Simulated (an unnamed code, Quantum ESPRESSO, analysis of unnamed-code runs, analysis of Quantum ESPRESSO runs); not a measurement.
# Reproducing a measured charge-transition level: Mn on a Ga site in GaAs (Quantum ESPRESSO), part 4 of 4

Subject: Mn on a Ga site in GaAs. Wanted: its charge-transition level, in one set-up (QE: PBE, GBRV 1.5 PBE, 32-site cell, PBE lattice, k: the single point 1/4 1/4 1/4 then 2x2x2 shifted, start relaxed with the unnamed code). The model is a cell of 32 host atoms with 1 Ga taken out and 1 Mn put in. The level is the Fermi energy at which two charge states have equal formation energy, after a correction for the images of the charge. Other potentials or another program check that the number doesn't hang on one set of files.

Quantum ESPRESSO 7.5; QE: PBE, GBRV 1.5 PBE, 32-site cell, PBE lattice, k: the single point 1/4 1/4 1/4 then 2x2x2 shifted, start relaxed with the unnamed code.

So far: Starting point; Relaxation, charge 0; Single point, charge 0; Relaxation, charge −1.

## (5) Single point, charge −1

This step: Quantum ESPRESSO plane-wave DFT, PBE, GBRV 1.5 PBE potentials; single point of a defect supercell.

The input, pw.in:

```
&CONTROL
  calculation = 'scf'
  prefix = 'pwscf'
  outdir = './tmp'
  pseudo_dir = './pseudo'
  tprnfor = .true.
  disk_io = 'low'
/
&SYSTEM
  ibrav = 0
  nat = 32
  ntyp = 3
  ecutwfc = 45
  ecutrho = 360
  nbnd = 197
  occupations = 'smearing'
  smearing = 'fd'
  degauss = 0.00073499
  nspin = 2
  starting_magnetization(1) = 0.0263
  starting_magnetization(2) = 0.0333
  starting_magnetization(3) = 0.1
  tot_magnetization = 5
  tot_charge = -1
  nosym = .true.
/
&ELECTRONS
  conv_thr = 3d-08
  electron_maxstep = 100
  mixing_beta = 0.3
/
ATOMIC_SPECIES
Ga    69.7230 ga_pbe_v1.4.uspp.F.UPF
Mn    54.9380 mn_pbe_v1.5.uspp.F.UPF
As    74.9216 as_pbe_v1.uspp.F.UPF
CELL_PARAMETERS angstrom
  -5.7369015769    5.7369015769   -5.7369015769
   5.7369015769    5.7369015769    5.7369015769
   5.7369015769   -5.7369015769   -5.7369015769
ATOMIC_POSITIONS crystal
Ga     0.0035193343   -0.0004337888    0.0036055527
Ga     0.0036475575    0.2527621245    0.7507004019
[... 1 atom line left out ...]
Ga    -0.0026741821    0.7461075390    0.2505000356
[... 2 atom lines left out ...]
Mn     0.2503125568    0.4992446042    0.2504615556
Ga     0.2503542077    0.7462049182   -0.0023130406
Ga     0.5032688239   -0.0008754492    0.5035061880
[... 1 atom line left out ...]
Ga     0.4969412758    0.4993167397   -0.0026586484
[... 2 atom lines left out ...]
Ga     0.7505904030    0.2528229312    0.0037746330
[... 1 atom line left out ...]
Ga     0.7498296299    0.7523339147    0.5034105537
[... 2 atom lines left out ...]
As     0.0004283649    0.4994300437    0.2505278884
[... 2 atom lines left out ...]
As     0.2502229150    0.2492413333    0.2503083293
As     0.2503284816    0.4994035923    0.0005325844
[... 4 atom lines left out ...]
As     0.5001321806    0.7493861543    0.5004395307
[... 3 atom lines left out ...]
As     0.7482480259    0.7492373115    0.2503928951
K_POINTS automatic
2 2 2 1 1 1
```

The input, pp_potential.in:

```
&INPUTPP
  prefix = 'pwscf'
  outdir = './tmp'
  filplot = 'potential.dat'
  plot_num = 11
/
&PLOT
  nfile = 1
  filepp(1) = 'potential.dat'
  iflag = 3
  output_format = 6
  fileout = 'potential.cube'
/
```

Run with:

```console
$ OMP_NUM_THREADS=1 mpirun -n 8 pw.x -nk 2 -in pw.in > pw.out
$ OMP_NUM_THREADS=1 mpirun -n 8 pp.x -in pp_potential.in > pp_potential.out
```

Output:

```text
[banner, memory and clock lines left out]
          URL

     one sub-group per band group will be used

     bravais-lattice index     =            0
     lattice parameter (alat)  =      18.7775  a.u.
     unit-cell volume          =    5096.6967 (a.u.)^3
     number of atoms/cell      =           32
     number of atomic types    =            3
     number of electrons       =       381.00 (up: 193.00, down: 188.00)
     number of Kohn-Sham states=          197
     kinetic-energy cutoff     =      45.0000  Ry
     charge density cutoff     =     360.0000  Ry
     scf convergence threshold =      3.0E-08
     mixing beta               =       0.3000
     number of iterations used =            8  plain     mixing
     Exchange-correlation= SLA  PW   PBE  PBE
                           (   1   4   3   4   0   0   0)

     celldm(1)=  18.777462  celldm(2)=   0.000000  celldm(3)=   0.000000
     celldm(4)=   0.000000  celldm(5)=   0.000000  celldm(6)=   0.000000

     crystal axes: (cart. coord. in units of alat)
               a(1) = (  -0.577350   0.577350  -0.577350 )
               a(2) = (   0.577350   0.577350   0.577350 )
               a(3) = (   0.577350  -0.577350  -0.577350 )

     reciprocal axes: (cart. coord. in units 2 pi/alat)
               b(1) = (  0.000000  0.866025 -0.866025 )
               b(2) = (  0.866025  0.866025 -0.000000 )
               b(3) = (  0.866025  0.000000 -0.866025 )

     PseudoPot. # 1 for Ga read from file:
     ga_pbe_v1.4.uspp.F.UPF
     Pseudo is Ultrasoft + core correction, Zval = 19.0
     Generated by new atomic code, or converted to UPF format
     Using radial grid of  871 points,  6 beta functions with:
                l(1) =   0
                l(2) =   0
                l(3) =   1
                l(4) =   1
                l(5) =   2
                l(6) =   2
     Q(r) pseudized with  8 coefficients,  rinner =    1.250   1.250   1.250
                                                       1.250   1.250

     PseudoPot. # 2 for Mn read from file:
     mn_pbe_v1.5.uspp.F.UPF
     Pseudo is Ultrasoft + core correction, Zval = 15.0
     Generated by new atomic code, or converted to UPF format
     Using radial grid of  859 points,  6 beta functions with:
                l(1) =   0
                l(2) =   0
                l(3) =   1
                l(4) =   1
[...]
Q(r) pseudized with  8 coefficients,  rinner =    0.950   0.950   0.950
                                                       0.950   0.950

     PseudoPot. # 3 for As read from file:
     as_pbe_v1.uspp.F.UPF
     Pseudo is Ultrasoft + core correction, Zval =  5.0
     Generated by new atomic code, or converted to UPF format
     Using radial grid of  875 points,  6 beta functions with:
[...]
l(2) =   0
                l(3) =   1
                l(4) =   1
                l(5) =   2
                l(6) =   2
     Q(r) pseudized with  8 coefficients,  rinner =    1.300   1.300   1.300
                                                       1.300   1.300

     atomic species   valence    mass     pseudopotential
     Ga               19.00    69.72300     Ga( 1.00)
     Mn               15.00    54.93800     Mn( 1.00)
     As                5.00    74.92160     As( 1.00)

     Starting magnetic structure
     atomic species   magnetization
     Ga              0.026
     Mn              0.033
     As              0.100

     No symmetry found

   Cartesian axes

     site n.     atom                  positions (alat units)
         1        Ga     tau(   1) = (  -0.0002007  -0.0003002  -0.0043640  )
         2        Ga     tau(   2) = (   0.5772434  -0.2853789  -0.2895907  )
         3        Ga     tau(   3) = (   0.5768779  -0.0003768   0.0028276  )
         4        Ga     tau(   4) = (   0.5769356   0.2845952   0.2876831  )
         5        Ga     tau(   5) = (   0.2883092  -0.2892901  -0.5780933  )
         6        Ga     tau(   6) = (   0.2848299  -0.0001442  -0.2892780  )
         7        Mn     tau(   7) = (   0.2883250   0.2881530  -0.0008831  )
         8        Ga     tau(   8) = (   0.2849441   0.5766991   0.2876150  )
         9        Ga     tau(   9) = (  -0.0003684  -0.0006425  -0.5817673  )
        10        Ga     tau(  10) = (  -0.0000571   0.2846403  -0.2892749  )
        11        Ga     tau(  11) = (  -0.0001635   0.5767248   0.0029064  )
        12        Ga     tau(  12) = (   0.5771025   0.2919432  -0.2892529  )
        13        Ga     tau(  13) = (  -0.2890274   0.2881021  -0.5780803  )
        14        Ga     tau(  14) = (  -0.2852069   0.5771417  -0.2895655  )
        15        Ga     tau(  15) = (   0.2883901   0.2881981  -0.5781925  )
        16        Ga     tau(  16) = (   0.2920901   0.5766303  -0.2891984  )
        17        As     tau(  17) = (   0.4338853  -0.4323494  -0.4348034  )
        18        As     tau(  18) = (   0.4315149  -0.1436797  -0.1439456  )
        19        As     tau(  19) = (   0.4327411   0.1439510   0.1434564  )
        20        As     tau(  20) = (   0.4316468   0.4313750   0.4310853  )
        21        As     tau(  21) = (   0.1429958  -0.1458903  -0.4348798  )
        22        As     tau(  22) = (   0.1439489   0.1438502  -0.1450823  )
[...]
Davidson diagonalization with overlap
     ethr =  2.08E-10,  avg # of iterations =  4.9

     negative rho (up, down):  0.000E+00 1.872E-04

     total energy              =   -7085.92597580 Ry
     estimated scf accuracy    <       0.00000050 Ry

     total magnetization       =     5.00 Bohr mag/cell
     absolute magnetization    =     5.08 Bohr mag/cell

     iteration # 20     ecut=    45.00 Ry     beta= 0.30
     Davidson diagonalization with overlap
     ethr =  1.32E-10,  avg # of iterations =  4.0

     negative rho (up, down):  0.000E+00 1.872E-04

     total energy              =   -7085.92597591 Ry
     estimated scf accuracy    <       0.00000010 Ry

     total magnetization       =     5.00 Bohr mag/cell
     absolute magnetization    =     5.08 Bohr mag/cell

     iteration # 21     ecut=    45.00 Ry     beta= 0.30
     Davidson diagonalization with overlap
     ethr =  2.60E-11,  avg # of iterations =  4.1

     negative rho (up, down):  0.000E+00 1.871E-04

     Magnetic moment per site  (integrated on atomic sphere of radius R)
     atom   1 (R=0.102)  charge= 17.0500  magn=  0.0090
     atom   2 (R=0.102)  charge= 17.0498  magn=  0.0090
     atom   3 (R=0.102)  charge= 17.0498  magn=  0.0090
     atom   4 (R=0.102)  charge= 17.0499  magn=  0.0090
     atom   5 (R=0.102)  charge= 17.0582  magn=  0.0048
     atom   6 (R=0.102)  charge= 17.0498  magn=  0.0090
     atom   7 (R=0.103)  charge= 13.1227  magn=  3.8811
     atom   8 (R=0.102)  charge= 17.0498  magn=  0.0090
     atom   9 (R=0.102)  charge= 17.0500  magn=  0.0090
     atom  10 (R=0.102)  charge= 17.0500  magn=  0.0090
[...]
atom  28 (R=0.102)  charge=  2.7682  magn=  0.0012
     atom  29 (R=0.102)  charge=  2.7432  magn=  0.0089
     atom  30 (R=0.102)  charge=  2.7433  magn=  0.0089
     atom  31 (R=0.102)  charge=  2.7432  magn=  0.0089
     atom  32 (R=0.102)  charge=  2.7431  magn=  0.0089

     End of self-consistent calculation

 ------ SPIN UP ------------

          k = 0.4330 0.4330-0.4330 ( 25972 PWs)   bands (ev):

   -87.5549 -87.5547 -87.5547 -87.5546 -87.5542 -87.5541 -87.5520 -87.5519
   -87.5514 -87.5427 -87.5425 -87.5425 -87.5423 -87.5423 -87.5423 -87.5422
   -87.5422 -87.5421 -87.5421 -87.5420 -87.5417 -87.5389 -87.5387 -87.5387
   -87.5386 -87.5385 -87.5385 -87.5385 -87.5384 -87.5384 -87.5381 -87.5381
   -87.5379 -87.5343 -87.5340 -87.5339 -87.5338 -87.5338 -87.5337 -87.5336
   -87.5336 -87.5336 -87.5335 -87.5333 -87.5332 -74.2964 -43.0375 -43.0372
   -43.0367  -8.0314  -8.0313  -8.0312  -8.0309  -8.0307  -8.0303  -8.0302
    -8.0301  -8.0300  -8.0086  -8.0084  -8.0083  -7.9901  -7.9786  -7.9785
    -7.9784  -7.9433  -7.9433  -7.9432  -7.9428  -7.9426  -7.9362  -7.9362
    -7.9361  -7.9300  -7.9272  -7.9271  -7.9270  -7.9259  -7.9257  -7.9256
[...]
6.7711   8.0620   8.0622   8.0624   8.3175

          k = 0.0000 0.4330 0.0000 ( 26027 PWs)   bands (ev):

[...]
6.6158   8.3037   8.7112   8.7119   8.7534

          k = 0.0000 0.0000-0.4330 ( 26027 PWs)   bands (ev):

[...]
6.6155   8.3039   8.7112   8.7118   8.7536

          k =-0.4330 0.0000 0.0000 ( 26027 PWs)   bands (ev):

[...]
6.6158   8.3035   8.7115   8.7117   8.7531

 ------ SPIN DOWN ----------

          k = 0.4330 0.4330-0.4330 ( 25972 PWs)   bands (ev):

[...]
8.0689   8.3692   8.4895   8.4902   8.4905

          k = 0.0000 0.4330 0.0000 ( 26027 PWs)   bands (ev):

[...]
8.3578   8.4745   8.8029   8.8359   8.8368

          k = 0.0000 0.0000-0.4330 ( 26027 PWs)   bands (ev):

[...]
8.3580   8.4746   8.8029   8.8358   8.8369

          k =-0.4330 0.0000 0.0000 ( 26027 PWs)   bands (ev):

[...]
2.1202   2.1205   3.0928   3.1193   3.2014   3.2016   3.3653   3.7476
     3.8771   3.9078   3.9079   4.4339   4.4342   4.4419   4.4569   4.4653
     4.4658   4.5051   4.5119   4.5121   4.5537   4.5621   4.7480   4.7483
     4.8035   5.1366   5.4674   5.4957   5.5243   5.5246   5.5856   5.6407
     5.6711   5.6718   6.0803   6.0805   7.9412   8.0957   8.1822   8.3573
     8.3576   8.4744   8.8024   8.8366   8.8368

     the spin up/dw Fermi energies are     7.4276    7.4276 ev

!    total energy              =   -7085.92597594 Ry
     estimated scf accuracy    <       0.00000001 Ry
     smearing contrib. (-TS)   =       0.00000000 Ry
     internal energy E=F+TS    =   -7085.92597594 Ry

     The total energy is F=E-TS. E is the sum of the following terms:
     one-electron contribution =   -6343.47107776 Ry
     hartree contribution      =    3290.36752022 Ry
     xc contribution           =   -1260.63470214 Ry
     ewald contribution        =   -2772.18771626 Ry

     total magnetization       =     5.00 Bohr mag/cell
     absolute magnetization    =     5.08 Bohr mag/cell

     convergence has been achieved in  21 iterations

     negative rho (up, down):  0.000E+00 1.871E-04

     Forces acting on atoms (cartesian axes, Ry/au):

     atom    1 type  1   force =    -0.00057570   -0.00061202    0.00045913
     atom    2 type  1   force =    -0.00058480   -0.00050583    0.00055145
     atom    3 type  1   force =     0.00060799   -0.00050871   -0.00039915
     atom    4 type  1   force =     0.00065128    0.00039231    0.00062220
     atom    5 type  1   force =     0.00007727    0.00007743   -0.00001737
     atom    6 type  1   force =     0.00039353   -0.00073011   -0.00057396
     atom    7 type  2   force =     0.00004305    0.00008706    0.00009054
     atom    8 type  1   force =     0.00028854    0.00055812    0.00067088
     atom    9 type  1   force =     0.00061392    0.00062535    0.00051955
     atom   10 type  1   force =    -0.00065752    0.00047773   -0.00060284
[...]
atom   28 type  3   force =    -0.00072048   -0.00059813    0.00049818
     atom   29 type  3   force =    -0.00054964    0.00013749    0.00075582
     atom   30 type  3   force =    -0.00055576   -0.00068764   -0.00025966
     atom   31 type  3   force =    -0.00062669    0.00064232    0.00022821
     atom   32 type  3   force =    -0.00061251   -0.00020033   -0.00068776

     Total force =     0.005082     Total SCF correction =     0.000685
     SCF correction compared to forces is large: reduce conv_thr to get better values
```

Read from the output:

```yaml
total_moment: 5.000 μB
integral_of_the_absolute_spin_density: 5.078 μB
```

## (6) Charge-transition levels

Analysis of the runs above: levels from Quantum ESPRESSO plane-wave DFT, PBE, GBRV 1.5 PBE potentials energies with an image-charge correction aligned at atomic sites (own code after Kumagai and Oba).

It gives:

- gap: 0.1998 eV

## (7) Outcome

| Property | Result |
| --- | --- |
| static dielectric constant used | 18.8 |
| band gap of the host | 0.20 eV |
| (0/-1) level above the valence-band top | 0.08 eV |

(0/-1) level above the valence-band top: computed 0.08 eV, measured 0.11 eV; 0.03 eV below the measurement. The level is counted in a gap of 0.20 eV, and the correction is screened by a dielectric constant of 18.8 from a linear-response run on the host. Levels hang on the band edges, which semilocal functionals place too close together.

[Logs are printed without paths, hosts, clocks, repeated set-up lines and the standing remarks that a program may print on its own settings, such as how far it seeks lower states.]

[Hosts, paths, dates, database ids (printed as entryN), source tags and the programs' standing remarks are cut or masked in the printed files.]

[For some hosts the program warned that the k-mesh of the response run may be too coarse for force constants and the static dielectric constant; such warnings are not shown here.]
